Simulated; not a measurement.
# Charge state −4 of V_Si in ThSiO4 (I4_1/amd), part 2 of 2

How does the lattice of ThSiO4 (I4_1/amd) respond to V_Si at charge −4, and which states lie at the filling edge? The model is a cell of 48 host atoms with 1 Si taken out.

Plane-wave PAW DFT, PBEsol and r2SCAN; relaxation and single points of a defect supercell at fixed charge in a uniform background.

So far: Starting point; Relaxing the atoms, PBEsol.

**3. Single point on the relaxed structure**

Level of this step: plane-wave PAW DFT, PBEsol; single point of a charged defect supercell on the structure relaxed with PBEsol.

This run also reports how far each state near the gap is spread.

The input, qm4.point/input.yaml:

```yaml
crystal:
  checkpoint: "../qm4.relax.run"
  host: checkpoint
total_charge: -4
basis:
  ecutwfc: 420
  xc_grid: 2
hamiltonian:
  xc: pbesol
kpoints:
  mp_grid: { grid: [1, 1, 1] }
scf:
  occupations: { method: fermi_dirac, width: 0.01 }
  max_iter: 80
output:
  forces: true
  eigenvalues: true
  charged_corrections:
    epsilon: [3.7, 3.7, 3.93]
    static_epsilon: [13.47, 13.47, 11.97]
    defect_position: [0.5, 0.5, 0.5]
  eigenstates: { localisation: true }
  populations: true
  band_densities: [{ bands: [v1, v1] }, { bands: [c1, c1] }]
  write_density: true
  write_potential: true
  volumetric_format: npy
  elf: true
checkpoint:
  read: "../qm4.relax.run"
  write: "../qm4.point.run"
  compress: false
  write_wavefunctions: false
  write_every: 100000
```

Run with:

```console
> dft run input.yaml --threads 4 --pin off --max-ram 7536MiB --backend cpu --events-out ev --progress --plain --runs-dir out
```

Numbers of over 12 decimals in the logs are rounded to 6 here.

Output:

```text
[...]
crystal.checkpoint: the structure is that of <dir>, a `relax` run, at its step 6: its result, under pbesol at a charge of -4 e; 47 atoms read, 0 with a starting moment; crystal.structure_sha256 for this input is
Th: projections on atomic orbitals take those of the free atom [Xe 4f14 5d10] 5f0 6s2 6p6 6d2 7s2, of charge +0.00 (hamiltonian.pseudopotentials.projection_atoms); [...]
[...]
Crystal: 47 atoms, lattice volume = 640.664 Å³
Basis set: ecut = 420 eV, 12505 PW (Γ), exchange–correlation on 128×128×144 points (8 copies of the dense FFT grid, shifted against one another)
Bands: 207, of which v1, the nominal top of the filled ones, is band 160 counted from 1 (159 counted from 0)
Symmetry: 1 space group operations
[...]
k-points: 1
[...]
SCF iter   2: F=-126782.426187 eV  HF=-126782.426187 eV  |F-HF|=3.29e-9  |Δ(HF+E_count)|=   8.66e-6  Δρ=8.34e-7  dr2=3.83e-9  ethr=3.11e-12  ⟨swp⟩=8.0  Hψ=1225  notcnv=0
SCF 1 converged in 2 iterations: F = -126782.426187 eV  dr2 = 3.83e-9
[...]
SCF converged after 2 iterations
Free energy (F): -126782.426187 eV
[...]
Internal energy: -126782.426187 eV  (E = F + TS)
E sigma→0 (E₀):  -126782.426187 eV
Fermi energy:    10.139574 eV
[...]
--- Forces (eV/Å), atoms counted from 1 ---
  atom   1  Th     0.00015020     0.00126483     0.00221411
  atom   2  Th     0.00017511    -0.00012190    -0.00288498
  [... 1 atom left out ...]
  atom   4  Th    -0.00004412     0.00037258     0.00256293
  [... 12 atoms left out ...]
  atom  17  O     -0.00064454     0.00103274    -0.00612718
  [... 5 atoms left out ...]
  atom  23  O     -0.00116886     0.00260791    -0.00309148
  [... 2 atoms left out ...]
  atom  26  O     -0.00001188    -0.00286177    -0.00439441
  [... 3 atoms left out ...]
  atom  30  O     -0.00172027     0.00004778    -0.00602156
  [... 2 atoms left out ...]
  atom  33  O      0.00016108    -0.00230225     0.00422950
  [... 3 atoms left out ...]
  atom  37  O     -0.00172376     0.00023064     0.00393404
  [... 2 atoms left out ...]
  atom  40  O      0.00216259     0.00096351     0.00238376
  [... 5 atoms left out ...]
  atom  46  O      0.00028761    -0.00051010     0.00445789
  [... 1 atom left out ...]
  max |Σ_I F_I| component: 4.96e-6 eV/Å
[...]
F Makov-Payne    = n/a  (the rows are of the electrons' constant alone; dft place-levels tells what screens the charge)
[...]
--- Band table (eV) ---
[...]
--- Löwdin populations: 47 sites ---
  site symbol       q [e]
     0     Th     10.9298
     1     Th     11.0102
  [... 1 atom left out ...]
     3     Th     11.0103
  [... 12 atoms left out ...]
    16      O      6.4525
  [... 5 atoms left out ...]
    22      O      6.6681
  [... 2 atoms left out ...]
    25      O      6.6680
  [... 3 atoms left out ...]
    29      O      6.4525
  [... 2 atoms left out ...]
    32      O      6.4525
  [... 3 atoms left out ...]
    36      O      6.6680
  [... 2 atoms left out ...]
    39      O      6.6680
  [... 5 atoms left out ...]
    45      O      6.4525
  [... 1 atom left out ...]
  spilling = 0.007275 (of n_electrons = 320.000000)
--- Band densities, each state counted as filled ---
  window                                       electrons  max residual (eV)  cut levels
  bands: [v1, v1]                               2.000000             1.9e-9           1
  bands: [c1, c1]                               2.000000             6.1e-5           0
```

Elapsed: 3.1 s, on 4 threads of Arm Neoverse V2, shared host; peak memory 0.7 GiB.

From eigenstates.tsv, first k-point; energies on the run's zero. The participation number counts the atoms that a state is spread over, of 47; bands count from 0.

| spin | band | energy (eV) | occupation | participation | largest share on | share |
| --- | --- | --- | --- | --- | --- | --- |
| both | 154 | 7.469 | 2.00 | 7.3 | O33 | 0.24 |
| both | 155 | 7.470 | 2.00 | 7.3 | O17 | 0.24 |
| both | 156 | 7.762 | 2.00 | 11.1 | O33 | 0.14 |
| both | 157 | 7.808 | 2.00 | 12.0 | O30 | 0.14 |
| both | 158 | 7.955 | 2.00 | 8.7 | O17 | 0.21 |
| both | 159 | 7.955 | 2.00 | 8.7 | O33 | 0.21 |
| both | 160 | 12.317 | 0.00 | 8.3 | Th1 | 0.24 |
| both | 161 | 12.422 | 0.00 | 4.3 | Th3 | 0.34 |
| both | 162 | 12.474 | 0.00 | 3.9 | Th1 | 0.35 |
| both | 163 | 12.509 | 0.00 | 2.9 | Th1 | 0.41 |
| both | 164 | 12.569 | 0.00 | 4.4 | Th3 | 0.37 |

Under PBEsol at the zone centre alone, the highest filled state is spread over 9 of 47 atoms, and the lowest empty one, 4.36 eV above it, is spread over 8 of 47 atoms.

Löwdin populations of the atoms near the centre, and their excess over far atoms of the same element, which can also hold differences between inequivalent host sites (the log counts sites from 0):

```
atom  distance from the centre (Å)  electrons  excess
 O30                          1.99      6.452  -0.236
 O17                          1.99      6.452  -0.236
 O46                          1.99      6.453  -0.236
 O33                          1.99      6.452  -0.236
 Th4                          2.94     11.010   0.020
 Th2                          2.94     11.010   0.020
 O23                          3.45      6.668  -0.020
 O26                          3.45      6.668  -0.021
```

Smooth density of the highest filled band in the ac plane at fractional y = 0.500, through the centre, with atoms of Th and O within 0.45 Å of it.

Values in Å⁻³, 13 rows by 16 columns, each cell a mean:
```
0.00 0.00 0.00 0.00 0.00 0.00 0.00 0.00 0.00 0.00 0.00 0.00 0.00 0.00 0.00 0.00
0.00 0.01 0.00 0.00 0.00 0.00 0.00 0.00 0.00 0.00 0.00 0.00 0.00 0.00 0.00 0.00
0.00 0.00 0.01 0.01 0.00 0.00 0.00 0.00 0.00 0.00 0.00 0.00 0.00 0.00 0.00 0.00
0.00 0.00 0.00 0.00 0.00 0.00 0.00 0.00 0.00 0.00 0.00 0.00 0.00 0.00 0.00 0.00
0.00 0.00 0.00 0.00 0.00 0.00 0.00 0.00 0.00 0.00 0.00 0.00 0.00 0.00 0.00 0.00
0.00 0.00 0.01 0.05 0.07 0.06 0.00 0.00 0.00 0.00 0.00 0.00 0.00 0.00 0.00 0.00
0.00 0.00 0.01 0.10 0.34 0.27 0.04 0.00 0.00 0.00 0.00 0.00 0.00 0.01 0.01 0.00
0.00 0.00 0.01 0.01 0.03 0.02 0.01 0.00 0.00 0.01 0.03 0.01 0.00 0.00 0.00 0.00
0.00 0.00 0.00 0.00 0.00 0.00 0.00 0.00 0.00 0.01 0.19 0.22 0.01 0.00 0.00 0.00
0.00 0.00 0.00 0.00 0.00 0.00 0.00 0.00 0.00 0.00 0.01 0.23 0.19 0.02 0.00 0.00
0.00 0.00 0.00 0.00 0.00 0.00 0.00 0.00 0.00 0.00 0.00 0.02 0.06 0.02 0.00 0.00
0.00 0.00 0.00 0.00 0.00 0.00 0.00 0.00 0.00 0.00 0.00 0.00 0.00 0.01 0.00 0.00
0.00 0.00 0.00 0.00 0.00 0.00 0.00 0.00 0.00 0.00 0.00 0.00 0.00 0.01 0.01 0.00
```
Columns run along a (9.5 Å), rows up along c (10.1 Å). Atoms in or near the plane, at fractional coordinates: Th at (0.50, 0.00), O at (0.86, 0.46), O at (0.71, 0.29), O at (0.29, 0.50), O at (0.13, 0.86).

Smooth density of the lowest empty band in the ac plane at fractional y = 0.500, through the centre, with atoms of Th and O within 0.45 Å of it.

Values in Å⁻³, 13 rows by 16 columns, each cell a mean:
```
0.00 0.00 0.00 0.00 0.00 0.00 0.03 0.08 0.16 0.13 0.01 0.00 0.00 0.00 0.00 0.00
0.00 0.00 0.00 0.00 0.00 0.00 0.00 0.00 0.00 0.06 0.02 0.00 0.00 0.00 0.00 0.00
0.00 0.00 0.00 0.00 0.00 0.00 0.00 0.00 0.00 0.00 0.00 0.00 0.00 0.00 0.00 0.00
0.00 0.00 0.00 0.00 0.00 0.00 0.00 0.00 0.00 0.00 0.00 0.00 0.00 0.00 0.00 0.00
0.00 0.00 0.00 0.00 0.00 0.00 0.00 0.00 0.00 0.00 0.00 0.00 0.00 0.00 0.00 0.00
0.00 0.00 0.00 0.00 0.00 0.00 0.00 0.00 0.00 0.00 0.00 0.00 0.00 0.00 0.00 0.00
0.00 0.00 0.00 0.00 0.00 0.00 0.00 0.00 0.00 0.00 0.00 0.00 0.00 0.00 0.00 0.00
0.00 0.00 0.00 0.00 0.00 0.00 0.00 0.00 0.00 0.00 0.00 0.00 0.00 0.00 0.00 0.00
0.00 0.00 0.00 0.00 0.00 0.00 0.00 0.00 0.00 0.00 0.00 0.00 0.00 0.00 0.00 0.00
0.00 0.00 0.00 0.00 0.00 0.01 0.00 0.00 0.00 0.00 0.00 0.00 0.00 0.00 0.00 0.00
0.00 0.00 0.00 0.00 0.00 0.01 0.01 0.00 0.00 0.00 0.00 0.00 0.00 0.00 0.00 0.00
0.00 0.00 0.00 0.00 0.00 0.01 0.08 0.05 0.00 0.01 0.01 0.00 0.00 0.00 0.00 0.00
0.00 0.00 0.00 0.00 0.00 0.01 0.09 0.22 0.17 0.10 0.02 0.00 0.00 0.00 0.00 0.00
```
Columns run along a (9.5 Å), rows up along c (10.1 Å). Atoms in or near the plane, at fractional coordinates: Th at (0.50, 0.00), O at (0.86, 0.46), O at (0.71, 0.29), O at (0.29, 0.50), O at (0.13, 0.86).

ELF in the ac plane at fractional y = 0.500, through the centre, with atoms of Th and O within 0.45 Å of it. It is the smooth field of the valence electrons, not physical close to the nuclei.

Values, 13 rows by 16 columns, each cell a mean:
```
0.32 0.51 0.41 0.20 0.47 0.50 0.33 0.65 0.38 0.75 0.40 0.61 0.82 0.57 0.19 0.12
0.59 0.77 0.74 0.54 0.20 0.48 0.42 0.20 0.48 0.51 0.23 0.16 0.58 0.70 0.33 0.07
0.23 0.69 0.77 0.75 0.29 0.07 0.14 0.06 0.04 0.25 0.43 0.30 0.08 0.14 0.10 0.02
0.03 0.10 0.28 0.34 0.18 0.02 0.01 0.01 0.01 0.17 0.50 0.53 0.24 0.04 0.04 0.05
0.20 0.06 0.18 0.28 0.20 0.06 0.02 0.01 0.01 0.01 0.07 0.15 0.19 0.17 0.15 0.28
0.23 0.12 0.28 0.75 0.74 0.62 0.16 0.01 0.01 0.01 0.01 0.15 0.55 0.69 0.42 0.20
0.15 0.49 0.42 0.54 0.58 0.73 0.65 0.08 0.01 0.03 0.03 0.09 0.58 0.76 0.72 0.45
0.19 0.44 0.75 0.54 0.44 0.72 0.68 0.18 0.04 0.40 0.55 0.34 0.16 0.56 0.78 0.73
0.11 0.10 0.31 0.36 0.14 0.13 0.19 0.06 0.04 0.58 0.81 0.70 0.58 0.15 0.24 0.37
0.02 0.17 0.65 0.72 0.48 0.10 0.03 0.02 0.01 0.23 0.70 0.61 0.76 0.50 0.06 0.02
0.08 0.04 0.39 0.76 0.77 0.30 0.08 0.07 0.03 0.03 0.13 0.36 0.46 0.29 0.09 0.12
0.32 0.12 0.03 0.17 0.28 0.23 0.64 0.70 0.48 0.09 0.05 0.09 0.43 0.67 0.46 0.22
0.16 0.18 0.09 0.10 0.17 0.16 0.72 0.31 0.39 0.62 0.19 0.50 0.38 0.51 0.66 0.26
```
Columns run along a (9.5 Å), rows up along c (10.1 Å). Atoms in or near the plane, at fractional coordinates: Th at (0.50, 0.00), O at (0.86, 0.46), O at (0.71, 0.29), O at (0.29, 0.50), O at (0.13, 0.86).

**4. Single point, r2SCAN**

r2SCAN on the same structure is run to see how far the result rests on the functional, though not on the errors that semilocal functionals share. This run also reports how far each state near the gap is spread.

The input, qm4.r2scan/input.yaml:

```yaml
crystal:
  checkpoint: "../qm4.relax.run"
  host: checkpoint
total_charge: -4
basis:
  ecutwfc: 500
  xc_grid: 2
hamiltonian:
  xc: r2scan
kpoints:
  mp_grid: { grid: [1, 1, 1] }
scf:
  occupations: { method: fermi_dirac, width: 0.01 }
  max_iter: 80
output:
  forces: true
  eigenvalues: true
  charged_corrections:
    epsilon: [3.7, 3.7, 3.93]
    static_epsilon: [13.47, 13.47, 11.97]
    defect_position: [0.5, 0.5, 0.5]
  eigenstates: { localisation: true }
  populations: true
checkpoint:
  write: "../qm4.r2scan.run"
  compress: false
  write_wavefunctions: false
  write_every: 100000
```

Output:

```text
[...]
Crystal: 47 atoms, lattice volume = 640.664 Å³
Basis set: ecut = 500 eV, 16275 PW (Γ), exchange–correlation on 144×144×150 points (8 copies of the dense FFT grid, shifted against one another)
Bands: 207, of which v1, the nominal top of the filled ones, is band 160 counted from 1 (159 counted from 0)
Symmetry: 1 space group operations
[...]
k-points: 1
[...]
SCF iter   1: F=—  HF=-128667.648033 eV  |F-HF|=—  |Δ(HF+E_count)|=         —  Δρ=1.96e-2  dr2=2.88e0  dr2_τ=2.84e0  ethr=1.77e-3  ⟨swp⟩=6.0  Hψ=919  notcnv=0
[...]
SCF iter  10: F=-128668.509564 eV  HF=-128668.509564 eV  |F-HF|=8.73e-11  |Δ(HF+E_count)|=   8.21e-8  Δρ=1.43e-6  dr2=1.62e-8  dr2_τ=1.02e-9  ethr=3.13e-11  ⟨swp⟩=13.0  Hψ=1050  notcnv=0
SCF 1 converged in 10 iterations: F = -128668.509564 eV  dr2 = 1.62e-8
[...]
SCF converged after 10 iterations
Free energy (F): -128668.509564 eV
[...]
[... 2 atoms left out ...]
  atom  33  O      0.00006670     0.01485563     0.18907015
  [... 3 atoms left out ...]
  atom  37  O     -0.36539748    -0.00006434     0.33702582
  [... 2 atoms left out ...]
  atom  40  O      0.36557036     0.00084997     0.33529022
  [... 5 atoms left out ...]
  atom  46  O      0.00028846    -0.01780659     0.18939937
  [... 1 atom left out ...]
  max |Σ_I F_I| component: 2.90e-4 eV/Å
[...]
--- Band table (eV) ---
[...]
--- Löwdin populations: 47 sites ---
  site symbol       q [e]
     0     Th     10.7682
     1     Th     10.8506
  [... 1 atom left out ...]
     3     Th     10.8507
[...]
16      O      6.5137
[...]
22      O      6.7261
[...]
25      O      6.7259
[...]
29      O      6.5137
  [... 2 atoms left out ...]
    32      O      6.5138
  [... 3 atoms left out ...]
    36      O      6.7260
  [... 2 atoms left out ...]
    39      O      6.7260
  [... 5 atoms left out ...]
    45      O      6.5138
  [... 1 atom left out ...]
  spilling = 0.007261 (of n_electrons = 320.000000)
[key lines of the parts left out:]
Fermi energy:    10.281375 eV
```

Run time: 9.3 s. Hardware: 4 threads; peak memory 1 GiB; 35 s of CPU time.

In the SCF lines HF is the Harris–Foulkes energy and dr2 the Hartree energy of the density residual, in eV; the loop may stop once dr2 is under the threshold and the program's other checks hold. Hψ counts applications of the Hamiltonian.

Under r2SCAN at the zone centre alone the largest force component on this structure is 0.38 eV/Å, so it isn't at rest in these settings.

Under r2SCAN at the zone centre alone, the highest filled state is spread over 8 of 47 atoms, and the lowest empty one, 4.98 eV above it, is spread over 7 of 47 atoms.

From the caveats of place-levels on the PBEsol run of this state at the zone centre alone, each cut to its opening words:

- charge −4: it parts from the run at its places by a charge that spreads by about 3.1 Å along one vector (1.4 Å or more is wide), by its potential at epsilon [3.7, 3.7, [...]
- charge −4: its only k-point is the zone centre, where a defect's energies can be off by tenths of an eV or more
- charge −4: its alignment with the host at atomic sites is doubtful: the cell is too small to show whether the defect's potential has decayed: take a larger one

**5. Summary of results**

```json
{
 "charge": "−4",
 "total moment": "none, the run has no spin polarisation",
 "energy gained in the first finished relaxation of this state as set up": "7.61 eV, from the randomly displaced start",
 "largest displacement from the ideal sites (PBEsol)": "0.35 Å",
 "atoms nearest to the centre (PBEsol)": "O 1.99, O 1.99, O 1.99, O 1.99, Th 2.94, Th 2.94 Å",
 "highest filled state at the first k-point (PBEsol, zone centre alone)": "spread over 9 of 47 atoms",
 "lowest empty state at the first k-point (PBEsol, zone centre alone)": "4.36 eV above it, spread over 8 of 47 atoms",
 "highest filled state at the first k-point (r2SCAN, zone centre alone)": "spread over 8 of 47 atoms",
 "lowest empty state at the first k-point (r2SCAN, zone centre alone)": "4.98 eV above it, spread over 7 of 47 atoms"
}
```

In words: At charge −4 the cell relaxes by 7.61 eV from its start (a figure that depends in part on that start) in its first finished relaxation; after the last one (PBEsol) atoms stand up to 0.35 Å from the ideal sites; at the first k-point (PBEsol, zone centre alone) the highest filled state is spread over 9 of 47 atoms and the lowest empty one lies 4.36 eV above it. place-levels (PBEsol) holds charge −4 at 0 μB, and puts (−3/−4) at 1.14 eV above the valence top, with a gap of 4.98 eV. The energy fell by 7.612 eV from the randomly displaced start; against the sites as typed, O46 ends farthest off, by 0.35 Å, once the mean shift is taken out. Against a neutral run at the same places, place-levels reads the difference in charge as wide (3.10 Å where it is widest against the cell, wide from 1.36 Å); the carrier so read can be that of either run. Keep in mind (PBEsol results): sampling at the zone centre alone can move energies of charged and open-shell states by tenths of an eV or more in cells of this size; PBEsol makes the gap too small and tends to spread out bound carriers; spin–orbit coupling, which can matter with heavy atoms, is left out.

[Logs are printed without paths, hosts, clocks, repeated set-up lines and the standing remarks that a program may print on its own settings, such as how far it seeks lower states.]

[Hosts, paths, dates, database ids (printed as entryN), source tags and the programs' standing remarks are cut or masked in the printed files.]

[A defect's name tells the site on which it was built; relaxed atoms can leave that site.]

[For some hosts the program warned that the k-mesh of the response run may be too coarse for force constants and the static dielectric constant; such warnings are not shown here.]
